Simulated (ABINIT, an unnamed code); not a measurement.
# Li2O (Fm-3m): bands and cutoff in G0W0 with ABINIT, part 2 of 2

What does each rung of G0W0 on Li2O (Fm-3m) buy?

ABINIT 10.8.3.22 (patched build); LDA and many-body steps on it, plane waves. Known limits of the many-body steps: not at the basis limit; coarse k mesh.

So far. Step 3 (Screening, 4×4×4 mesh, 15 bands, screening to 76.2 eV): Local fields lower ε∞ by 5 %. On a Γ-centred mesh this coarse the value itself is usually too large, while a short band sum pulls it down. Step 4 (15 bands, 76.2 eV): The gap on the mesh goes from 4.84 eV to 7.44 eV, a correction of +2.60 eV.

## (6) 35 bands, 141.5 eV

This step: G0W0 on LDA, plane waves, norm-conserving pseudopotentials.

File run.abi:

```
acell 3*1.0 Angstrom
rprim 
  0.000000000000 2.305000000000 2.305000000000
  2.305000000000 0.000000000000 2.305000000000
  2.305000000000 2.305000000000 0.000000000000
ntypat 2
znucl 3 8
natom 3
typat 1 1 2
xred 
  0.250000000000 0.250000000000 0.250000000000
  0.750000000000 0.750000000000 0.750000000000
  0.000000000000 0.000000000000 0.000000000000
pp_dirpath "pseudos"
pseudos "Li.upf, O.upf"
ecut 36
ngkpt 4 4 4
nshiftk 1
shiftk 0 0 0
kptopt 1
chksymbreak 0
istwfk *1
occopt 1
irdwfk 1
optdriver 4
nband 35
gwcalctyp 0
ecutsigx 36
symsigma 1
nkptgw 2
kptgw 
  0.0000000000 0.0000000000 0.0000000000
  0.5000000000 0.5000000000 0.0000000000
bdgw 
  4 10
  5 9
ecuteps 5.2
irdscr 1
ppmodel 1
indata_prefix "in"
outdata_prefix "out"
tmpdata_prefix "tmp"
```

Launch:

```bash
abinit run.abi > log
```

Numbers of over 12 decimals in the logs are rounded to 6 here.

The program printed:

```text
.Version 10.8.3.22 of ABINIT. v10.8.2 released Aug 2026.

 Symmetries : space group Fm -3 m (#225); Bravais cF (face-center cubic)
[... echo of the input left out ...]
== DATASET  1 ==================================================================
-   mpi_nproc: 1, omp_nthreads: -1 (-1 if OMP is not activated)

--- !DatasetInfo
iteration_state: {dtset: 1, }
dimensions: {natom: 3, nkpt: 8, mband: 35, nsppol: 1, nspinor: 1, nspden: 1, mpw: 1724, }
cutoff_energies: {ecut:  36.0, pawecutdg:  -1.0, }
electrons: {nelect:   1.20000000E+01, charge:   0.00000000E+00, occopt:   1.00000000E+00, tsmear:   1.00000000E-02, }

 SIGMA: Calculation of the GW corrections

 Based on a program developped by R.W. Godby, V. Olevano, G. Onida, and L. Reining.
 Incorporated in ABINIT by V. Olevano, G.-M. Rignanese, and M. Torrent.
.Using double precision arithmetic ; gwpc =  8

[... cell and pseudopotentials left out ...]
--------------------------------------------------------------------------------

 ==== K-mesh for the wavefunctions ====
 Number of points in the irreducible wedge :     8
[... list of points left out ...]
 Together with 48 symmetry operations and time-reversal symmetry
 yields    64 points in the full Brillouin Zone.

 ==== Q-mesh for screening function ====
 Number of points in the irreducible wedge :     8
[... list of points left out ...]
 Together with 48 symmetry operations and time-reversal symmetry
 yields    64 points in the full Brillouin Zone.

 vcoul_init : cutoff-mode = AUXILIARY_FUNCTION
 q-points for optical limit:   1
     1)      0.000010    0.000020    0.000030
 setmesh: FFT mesh size selected  =    36x   36x   36
          total number of points  =        46656

 Number of electrons calculated from density =   12.0000; Expected =   12.0000
[...]
number of omega for Sigma on real axis              0
 max omega for Sigma on real axis  [eV]           0.00
 zcut for avoiding poles [eV]                     0.10

 EPSILON^-1 parameters (SCR file):
 dimension of the eps^-1 matrix on file             89
 dimension of the eps^-1 matrix used                89
 number of plane-waves for wavefunctions          1687
 number of bands                                    35
 number of q-points in IBZ                           8
 number of frequencies                               2
 number of real frequencies                          1
 number of imag frequencies                          1

 matrix elements of self-energy operator (all in [eV])

 Perturbative Calculation

--- !SelfEnergy_ee
iteration_state: {dtset: 1, }
kpoint     : [   0.000,    0.000,    0.000, ]
spin       : 1
KS_gap     :    5.307
QP_gap     :    7.714
Delta_QP_KS:    2.408
data: !SigmaeeData |
     Band     E0 <VxcDFT>   SigX SigC(E0)      Z dSigC/dE  Sig(E)    E-E0       E
        4   0.575 -19.074 -24.686   4.251   0.790  -0.265 -20.149  -1.076  -0.500
        5   0.575 -19.074 -24.686   4.251   0.790  -0.265 -20.149  -1.076  -0.500
        6   0.575 -19.074 -24.686   4.251   0.790  -0.265 -20.149  -1.076  -0.500
[...]
--- !SelfEnergy_ee
iteration_state: {dtset: 1, }
kpoint     : [   0.500,    0.500,    0.000, ]
spin       : 1
KS_gap     :    6.272
QP_gap     :    8.888
Delta_QP_KS:    2.615
data: !SigmaeeData |
     Band     E0 <VxcDFT>   SigX SigC(E0)      Z dSigC/dE  Sig(E)    E-E0       E
[...]
8  13.891 -12.976  -5.959  -4.215   0.813  -0.230 -10.698   2.278  16.169
        9  13.891 -12.976  -5.959  -4.215   0.813  -0.230 -10.698   2.278  16.169

== END DATASET(S) ==============================================================
================================================================================

 -outvars: echo values of variables after computation  --------
           etotal      0.0000000000E+00
            nband          35
             nkpt           8
          spgroup         225
 [... the other variables as echoed above ...]

 Calculation completed.
```

This step gave:

```
G0W0 gap on the points computed              : 7.258 eV
starting gap on the mesh                     : 4.840 eV
k of the valence top                         : 0, 0, 0
k of the conduction bottom                   : 0.5, 0.5, 0
Z at the valence top                         : 0.79
Z at the conduction bottom                   : 0.859
least direct G0W0 gap on the computed points : 7.714 eV
```

Against G0W0 in ABINIT (4×4×4 mesh, 15 bands, screening to 76.2 eV, Godby-Needs plasmon pole), the gap moves by −0.179 eV.

## (7) Screening, 4×4×4 mesh, 79 bands, screening to 217.7 eV

This step: RPA screening on LDA, plane waves, norm-conserving pseudopotentials.

Edit run.abi of step 6 so:

```diff
@@ -24,17 +24,8 @@
 irdwfk 1
-optdriver 4
-nband 35
-gwcalctyp 0
-ecutsigx 36
-symsigma 1
-nkptgw 2
-kptgw 
-  0.0000000000 0.0000000000 0.0000000000
-  0.5000000000 0.5000000000 0.0000000000
-bdgw 
-  4 10
-  5 9
-ecuteps 5.2
-irdscr 1
-ppmodel 1
+optdriver 3
+nband 79
+ecuteps 8
+inclvkb 2
+awtr 1
+symchi 1
 indata_prefix "in"
```

Launch:

```bash
abinit run.abi > log
```

The program printed:

```text
.Version 10.8.3.22 of ABINIT. v10.8.2 released Aug 2026.

 Symmetries : space group Fm -3 m (#225); Bravais cF (face-center cubic)
[... echo of the input left out ...]
== DATASET  1 ==================================================================
-   mpi_nproc: 1, omp_nthreads: -1 (-1 if OMP is not activated)

--- !DatasetInfo
iteration_state: {dtset: 1, }
dimensions: {natom: 3, nkpt: 8, mband: 79, nsppol: 1, nspinor: 1, nspden: 1, mpw: 1724, }
cutoff_energies: {ecut:  36.0, pawecutdg:  -1.0, }
[...]
--------------------------------------------------------------------------------
[... chi0 elements left out ...]
 For q-point:  0.000010 0.000020 0.000030
  dielectric constant =   2.8265
  dielectric constant without local fields =   3.0944

  Average fulfillment of the sum rule on Im[epsilon] for q-point    1 :     73.62  [%]
[... wings left out ...]
  q-point number  2        q = ( 0.250000, 0.000000, 0.000000) [r.l.u.]
--------------------------------------------------------------------------------
[... chi0 elements left out ...]
  Average fulfillment of the sum rule on Im[epsilon] for q-point    2 :     85.50  [%]

 [... 6 further q-points ...]
```

Numbers from this step:

```
ε∞ with local fields, on this mesh, along the program's q direction : 2.826
the same without local fields                                       : 3.094
plasma frequency                                                    : 25.99 eV
plane waves in the screening matrix                                 : 169
```

## (8) 79 bands, 217.7 eV

This step: G0W0 on LDA, plane waves, norm-conserving pseudopotentials.

Edit run.abi of step 7 so:

```diff
@@ -24,8 +24,17 @@
 irdwfk 1
-optdriver 3
+optdriver 4
 nband 79
+gwcalctyp 0
+ecutsigx 36
+symsigma 1
+nkptgw 2
+kptgw 
+  0.0000000000 0.0000000000 0.0000000000
+  0.5000000000 0.5000000000 0.0000000000
+bdgw 
+  4 10
+  5 9
 ecuteps 8
-inclvkb 2
-awtr 1
-symchi 1
+irdscr 1
+ppmodel 1
 indata_prefix "in"
```

Launch:

```bash
abinit run.abi > log
```

The program printed:

```text
.Version 10.8.3.22 of ABINIT. v10.8.2 released Aug 2026.

 Symmetries : space group Fm -3 m (#225); Bravais cF (face-center cubic)
[... echo of the input left out ...]
== DATASET  1 ==================================================================
-   mpi_nproc: 1, omp_nthreads: -1 (-1 if OMP is not activated)

--- !DatasetInfo
iteration_state: {dtset: 1, }
dimensions: {natom: 3, nkpt: 8, mband: 79, nsppol: 1, nspinor: 1, nspden: 1, mpw: 1724, }
cutoff_energies: {ecut:  36.0, pawecutdg:  -1.0, }
[...]
Band     E0 <VxcDFT>   SigX SigC(E0)      Z dSigC/dE  Sig(E)    E-E0       E
[...]
8  13.891 -12.976  -5.959  -4.522   0.821  -0.217 -10.926   2.050  15.941
        9  13.891 -12.976  -5.959  -4.522   0.821  -0.217 -10.926   2.050  15.941

== END DATASET(S) ==============================================================
================================================================================

 -outvars: echo values of variables after computation  --------
           etotal      0.0000000000E+00
            nband          79
             nkpt           8
          spgroup         225
 [... the other variables as echoed above ...]

 Calculation completed.
```

Numbers from this step:

```yaml
g0w0_gap_on_the_points_computed: 7.404 eV
starting_gap_on_the_mesh: 4.840 eV
k_of_the_valence_top: 0, 0, 0
k_of_the_conduction_bottom: 0.5, 0.5, 0
least_direct_g0w0_gap_on_the_computed_points: 7.883 eV
```

Against G0W0 in ABINIT (4×4×4 mesh, 35 bands, screening to 141.5 eV, Godby-Needs plasmon pole), the gap moves by +0.146 eV.

## (9) Side by side

| run | mesh | bands | screening cutoff (eV) | DFT gap (eV) | gap on the mesh (eV) | direct (eV) | ε∞ used |
| --- | --- | --- | --- | --- | --- | --- | --- |
| 15 bands, 76.2 eV | 4×4×4 | 15 | 76.2 | 4.840 | 7.437 | 7.807 | 2.84 |
| 35 bands, 141.5 eV | 4×4×4 | 35 | 141.5 | 4.840 | 7.258 | 7.714 | 2.83 |
| 79 bands, 217.7 eV | 4×4×4 | 79 | 217.7 | 4.840 | 7.404 | 7.883 | 2.83 |

## (10) Outcome

```yaml
15_bands_76p2_ev: 7.437 eV
35_bands_141p5_ev: 7.258 eV
79_bands_217p7_ev: 7.404 eV
known_limits: not at the basis limit; coarse k mesh
```

**Reading.** From the first rung to the last the gap moves by −0.03 eV. The gap turns back along the series, so no limit is drawn from it. In the G0W0 runs levels were corrected at 2 k points alone, so a gap called «on the mesh» is the least over those, and an edge elsewhere would be missed. The 4×4×4 mesh is coarse for this cell, which bears on the long-range parts of exchange and screening.

[Paths, hosts, dates, memory and timing lines, banners, echoed tables and standing remarks are left out of the program output.]

[Logs are printed without paths, hosts, clocks, repeated set-up lines and the standing remarks that a program may print on its own settings, such as how far it seeks lower states.]

[Runs of the session that timed out or met a known fault of the program may be left out.]

[Hosts, paths, dates, database ids (printed as entryN), source tags and the programs' standing remarks are cut or masked in the printed files.]

[G0W0 gaps are taken among the corrected bands and points alone; a level outside them can change the order at an edge.]

[Where the unnamed code stands beside ABINIT at settings called matched, ABINIT's density can come from a denser mesh and the files from another edition; pairs whose starting gaps differed by over 0.03 eV were left out, so agreement reads better than it is.]
